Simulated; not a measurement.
# S_i (4-fold void) (−1) in a 56-atom cell of MgSc2S4 (Fd-3m), part 2 of 2

Aim: the structure, spin and electronic states of S_i (4-fold void) in MgSc2S4 (Fd-3m) with charge −1. The model is a cell of 56 host atoms with 1 S put in.

Plane-wave PAW DFT, PBEsol; relaxation and single points of a defect supercell at fixed charge in a uniform background.

So far. Step 2 (Relaxation, PBEsol): Among the atoms that came to bonding distance: S25–S57 2.11 Å (from 2.36).

**3. Single point**

Level of this step: plane-wave PAW DFT, PBEsol; single point of a charged defect supercell on the structure relaxed with PBEsol.

Defect states can disperse in a cell of this size, so the energy is taken again at a 2×2×2 shifted mesh, on the relaxed structure. This run also reports how far each state near the gap is spread, and the spin density at the nuclei.

The sampling is now a 2×2×2 shifted mesh.

Contents of qm1_M1.point/input.yaml:

```yaml
crystal:
  checkpoint: "../qm1_M1.relax.run"
  host: checkpoint
total_charge: -1
basis:
  ecutwfc: 420
  xc_grid: 2
hamiltonian:
  xc: pbesol
kpoints:
  mp_grid: { grid: [2, 2, 2], shift: [0.5, 0.5, 0.5] }
magnetization:
  spin_polarized: true
  initial_magnetization: 1
  spin_locking: { lock_magnetization: hard }
scf:
  occupations: { method: fermi_dirac, width: 0.01 }
  max_iter: 60
output:
  forces: true
  eigenvalues: true
  charged_corrections:
    epsilon: 6.61
    static_epsilon: 15.67
    defect_position: [0.161988, 0.125, 0.088012]
  eigenstates: { localisation: true }
  populations: true
  efg: {}
checkpoint:
  read: "../qm1_M1.relax.run"
  write: "../qm1_M1.point.run"
  compress: false
  write_wavefunctions: false
  write_every: 100000
```

On the command line:

```bash
dft run input.yaml --threads 4 --pin off --max-ram 14131MiB --backend cpu --events-out ev --progress --plain --runs-dir out
```

Numbers of over 12 decimals in the logs are rounded to 6 here.

The program printed:

```text
[...]
crystal.checkpoint: the structure is that of <dir>, a `relax` run, at its step 17: its result, under pbesol at a charge of -1 e; 57 atoms read, 0 with a starting moment; crystal.structure_sha256 for this input is
[...]
Crystal: 57 atoms, lattice volume = 1184.527 Å³
Basis set: ecut = 420 eV, 23031 PW (Γ), exchange–correlation on 144×144×144 points (8 copies of the dense FFT grid, shifted against one another)
Bands: 285, of which v1, the nominal top of the filled ones, is band 228 counted from 1 (227 counted from 0)
Symmetry: 1 space group operations
[...]
k-points: 4 of 8 (time reversal used)
[...]
Stability of the state it starts from, as read at its close in the collinear treatment: not read negative (Ritz values of 1 − χ₀K, real part plus size of imaginary part, from 1.1 to 1.4, by its mixing steps under no symmetry); [...]
Starting moments: Σ|m| = 1 μB on 57 of 57 sites; this step starts from the density that it was given
[...]
iter 1 solved again at ethr=1.75e-6 eV; its pass at ethr=3.10e-3 eV (dr2=7.95e-3 eV) is discarded
[...]
SCF iter   8: F=-78373.059261 eV  HF=-78373.059261 eV  |F-HF|=9.14e-9  |Δ(HF+E_count)|=   1.73e-8  Δρ=5.10e-7 (↑5.10e-7 ↓4.03e-7)  dr2=2.05e-8  dr2_m=1.51e-10  M=1.000 μB ∫|m|=1.072 μB  ethr=1.54e-11  ⟨swp⟩=3.0  Hψ=5303  notcnv=0
SCF 1 converged in 8 iterations: F = -78373.059261 eV  dr2 = 2.05e-8
[...]
SCF converged after 8 iterations
[...]
Magnetization: 1.0000 μB (228.0000 up, 227.0000 down)
Absolute magnetization: 1.0727 μB (∫|ρ↑−ρ↓|, with the PAW one-centre terms)
[...]
Per-site moments (μB) at R_I (Å): [(0.00753031, 0.999276), (0.00720561, 0.998847), (0.00758895, 0.999147), [... 54 left out ...]
Free energy (F): -78373.059261 eV
[...]
Internal energy: -78373.059085 eV  (E = F + TS)
E sigma→0 (E₀):  -78373.059173 eV
Entropy (-TS):   -0.000176 eV (-0.003 meV/atom)
Fermi energy:    7.966925 (↑ 8.004029, ↓ 7.120498) eV
[...]
--- Forces (eV/Å), atoms counted from 1 ---
  atom   1  Mg     0.00287492     0.00454544    -0.01071235
  atom   2  Mg     0.00662792     0.00017367    -0.00078480
  [... 2 atoms left out ...]
  atom   5  Mg     0.01087052     0.00741757    -0.00629317
  [... 8 atoms left out ...]
  atom  14  Sc    -0.02945711    -0.01459064    -0.03002480
  [... 10 atoms left out ...]
  atom  25  S      0.10654553     0.07464556     0.04532315
  [... 9 atoms left out ...]
  atom  35  S     -0.01949630     0.00192027    -0.00438512
  [... 1 atom left out ...]
  atom  37  S     -0.03521704     0.01025785     0.04628414
  [... 8 atoms left out ...]
  atom  46  S     -0.00592355    -0.01602588    -0.00196938
  [... 2 atoms left out ...]
  atom  49  S     -0.06718628    -0.02599154     0.02492746
  [... 3 atoms left out ...]
  atom  53  S      0.00720287     0.00951754     0.01885608
  [... 3 atoms left out ...]
  atom  57  S     -0.01984475    -0.04293539    -0.05672601
  max |Σ_I F_I| component: 8.86e-6 eV/Å
--- PAW observables at the nuclei: V_zz in 10²¹ V/m², potentials from the cell's mean, atoms counted from 1 ---
  atom   1  Mg V_zz =    -0.374131   η = 0.7945   by run symmetry: allowed
            electrostatic potential = -1100.803113 V   contact ρ = 7763.648807 e/Å³   contact ρ_s (e/Å³): all electrons +0.348808, valence +0.345167
  [... 6 lines on atoms farther from the defect left out ...]
  atom   5  Mg V_zz =    +1.558058   η = 0.3423   by run symmetry: allowed
[...]
atom  14  Sc V_zz =    +1.015082   η = 0.9877   by run symmetry: allowed
[...]
atom  25  S  V_zz =   +22.102811   η = 0.1169   by run symmetry: allowed
[...]
atom  35  S  V_zz =    +1.970203   η = 0.8158   by run symmetry: allowed
[...]
atom  37  S  V_zz =    +1.931453   η = 0.6228   by run symmetry: allowed
[...]
atom  46  S  V_zz =    +2.069640   η = 0.9030   by run symmetry: allowed
[...]
atom  49  S  V_zz =    -1.909372   η = 0.3562   by run symmetry: allowed
[...]
atom  53  S  V_zz =    +1.851965   η = 0.3896   by run symmetry: allowed
[...]
atom  57  S  V_zz =   +22.435792   η = 0.1300   by run symmetry: allowed
[...]
--- Charged-cell corrections in eV (Makov–Payne, q = -1.000 e, ε = 6.610 of the electrons, 15.670 with the ions) ---
[...]
E_corr1          = +0.292086  (monopole, q²α_M/2εL)
  F Makov-Payne    = n/a  (the rows are of the electrons' constant alone; dft place-levels tells what screens the charge)
[...]
--- Band table (eV; the first three rows and the last of 8) ---
[...]
[... further k-points left out ...]
--- Löwdin populations: 57 sites ---
  site symbol       q [e]    m [muB]
     0     Mg      8.5760     0.0172
     1     Mg      8.5749     0.0158
  [... 2 atoms left out ...]
     4     Mg      8.5548     0.0144
  [... 8 atoms left out ...]
    13     Sc     10.2429     0.0635
  [... 10 atoms left out ...]
    24      S      6.3042     0.0006
  [... 9 atoms left out ...]
    34      S      6.6981     0.0011
  [... 1 atom left out ...]
    36      S      6.6935     0.0001
  [... 8 atoms left out ...]
    45      S      6.6867    -0.0009
  [... 2 atoms left out ...]
    48      S      6.6645    -0.0011
  [... 3 atoms left out ...]
    52      S      6.6960    -0.0002
  [... 3 atoms left out ...]
    56      S      6.3093     0.0008
  spilling = 0.005346 (of n_electrons = 455.000000)
```

The job ended after 3.2 min (4 threads of Arm Neoverse V2, shared host; peak memory 6.3 GiB).

The column dr2 measures how far the density is from self-consistency, as an energy; F and HF (Harris–Foulkes) agree once it is small.

Under PBEsol at a 2×2×2 shifted mesh the largest force component on this structure is 0.11 eV/Å, so it isn't at rest in these settings.

States next to the filling edge at the first k-point, on the run's own zero (eigenstates.tsv). The participation number counts the atoms that a state is spread over, of 57; bands count from 0.

```tsv
spin	band	energy (eV)	occupation	participation	largest share on	share
down	221	5.640	1.00	33.5	S31	0.07
down	222	5.708	1.00	28.7	S51	0.07
down	223	5.728	1.00	26.1	S25	0.10
down	224	5.935	1.00	34.8	S30	0.05
down	225	5.967	1.00	37.1	S41	0.04
down	226	6.149	1.00	10.1	S57	0.20
down	227	8.001	0.00	37.9	Sc11	0.05
down	228	8.090	0.00	29.2	Sc19	0.07
down	229	8.167	0.00	25.0	Sc20	0.08
down	230	8.264	0.00	31.1	Sc14	0.07
down	231	8.290	0.00	30.8	Sc21	0.07
up	222	5.703	1.00	29.1	S51	0.07
up	223	5.722	1.00	26.9	S25	0.09
up	224	5.931	1.00	34.8	S30	0.05
up	225	5.963	1.00	37.1	S30	0.04
up	226	6.144	1.00	10.2	S57	0.20
up	227	7.936	1.00	37.5	Sc11	0.06
up	228	8.065	0.00	28.8	Sc19	0.07
up	229	8.142	0.00	24.8	Sc20	0.09
up	230	8.221	0.00	30.2	Sc14	0.07
up	231	8.252	0.00	31.0	Sc21	0.07
up	232	8.337	0.00	27.9	Sc24	0.07
```

Under PBEsol at the first k-point of a 2×2×2 shifted mesh, the highest filled state is spin up, spread over 37 of 57 atoms, and the lowest empty one, 0.07 eV above it, is spin down, spread over 38 of 57 atoms.

Valence electrons by atom (Löwdin), nearest atoms first, with the excess over far atoms of the same element, which can also hold differences between inequivalent host sites (the log counts sites from 0):

```tsv
atom	distance from the centre (Å)	electrons	excess
S57	1.26	6.309	-0.401
Mg1	2.36	8.576	0.000
Mg5	2.44	8.555	-0.021
S49	2.49	6.665	-0.046
S53	2.82	6.696	-0.014
S46	2.88	6.687	-0.024
S25	3.05	6.304	-0.406
S35	3.06	6.698	-0.012
```

The atoms' spheres hold 0.53 of the 1 μB, none over 0.04 μB.

Contact couplings A = (2/3) μ0 ge μB gN μN ρs / (2S h), for each element's most abundant magnetic isotope:

```tsv
atom	isotope	distance from the centre (Å)	contact spin density (e/Å³)	A (MHz)
Mg7	25Mg	5.83	0.379	-15.4
Mg3	25Mg	5.73	0.353	-14.3
Mg1	25Mg	2.36	0.349	-14.2
Mg2	25Mg	6.17	0.329	-13.4
Mg8	25Mg	6.15	0.321	-13.0
Mg6	25Mg	5.43	0.312	-12.7
Mg4	25Mg	5.39	0.293	-11.9
Mg5	25Mg	2.44	0.270	-10.9
Sc15	45Sc	4.08	0.0252	4.1
Sc10	45Sc	5.31	0.0235	3.8
```

From the caveats of place-levels on the PBEsol run of this state at a 2×2×2 shifted mesh, each cut to its opening words:

- charge −1 (1 μB): it parts from the run at its places by a charge that spreads by about 5.1 Å along one vector (1.8 Å or more is wide), by its potential at epsilon 6.61, taken [...]
- charge −1 (1 μB): a band-filling correction moves a carrier to the host's band edge, which changes its energy by -0.409 eV
- charge −1 (1 μB): its displacements don't fall off away from the defect: farther atoms stand 0.03 Å off the host's places

**4. What came out**

```
charge                                                                 : −1
total moment                                                           : 1.00 μB, locked in the input
energy gained in the first finished relaxation of this state as set up : 3.59 eV, from the start as set up
largest displacement from the places given at the start                : 1.26 Å
neighbours of S57                                                      : S 2.11, Sc 2.52, Mg 2.55, Sc 2.62, S 2.82, S 3.24, Mg 3.28 Å
highest filled state at the first k-point                              : spin up, spread over 37 of 57 atoms
lowest empty state at the first k-point                                : 0.07 eV above it, spin down, spread over 38 of 57 atoms
```

**Reading.** At charge −1 the cell relaxes by 3.59 eV from its start (a figure that depends in part on that start) in its first finished relaxation; after the last one (PBEsol) atoms stand up to 1.26 Å from the places given at the start; at the first k-point the highest filled state is spread over 37 of 57 atoms and the lowest empty one lies 0.07 eV above it. place-levels (PBEsol) holds charge −1 at 1 μB, and puts (0/−1) at 1.47 eV (with band filling) and (−1/−2) at 2.22 eV (with band filling) above the valence top, with a gap of 1.46 eV. The energy fell by 3.587 eV from the randomly displaced start; against the sites as typed, S57 ends farthest off, by 1.26 Å, once the mean shift is taken out. S57 ends 1.26 Å from where it was put, so the defect's name tells the start alone. Against a neutral run at the same places, place-levels reads the difference in charge as wide (5.11 Å where it is widest against the cell, wide from 1.83 Å); the carrier so read can be that of either run. Under PBEsol at a 2×2×2 shifted mesh, the place-levels run that reads this state adds a band-filling term of -0.41 eV, which it does where it finds carriers beyond a band edge of the host. Under PBEsol the spin or a carrier reads as spread out; as far as it is, those hyperfine couplings shrink as the cell grows and aren't those of a centre alone. Limits: PBEsol makes the gap too small and tends to spread out bound carriers; force components of up to 0.11 eV/Å remain in a run at the final settings.

[Logs are printed without paths, hosts, clocks, repeated set-up lines and the standing remarks that a program may print on its own settings, such as how far it seeks lower states.]

[Hosts, paths, dates, database ids (printed as entryN), source tags and the programs' standing remarks are cut or masked in the printed files.]

[A defect's name tells the site on which it was built; relaxed atoms can leave that site.]

[For some hosts the program warned that the k-mesh of the response run may be too coarse for force constants and the static dielectric constant; such warnings are not shown here.]
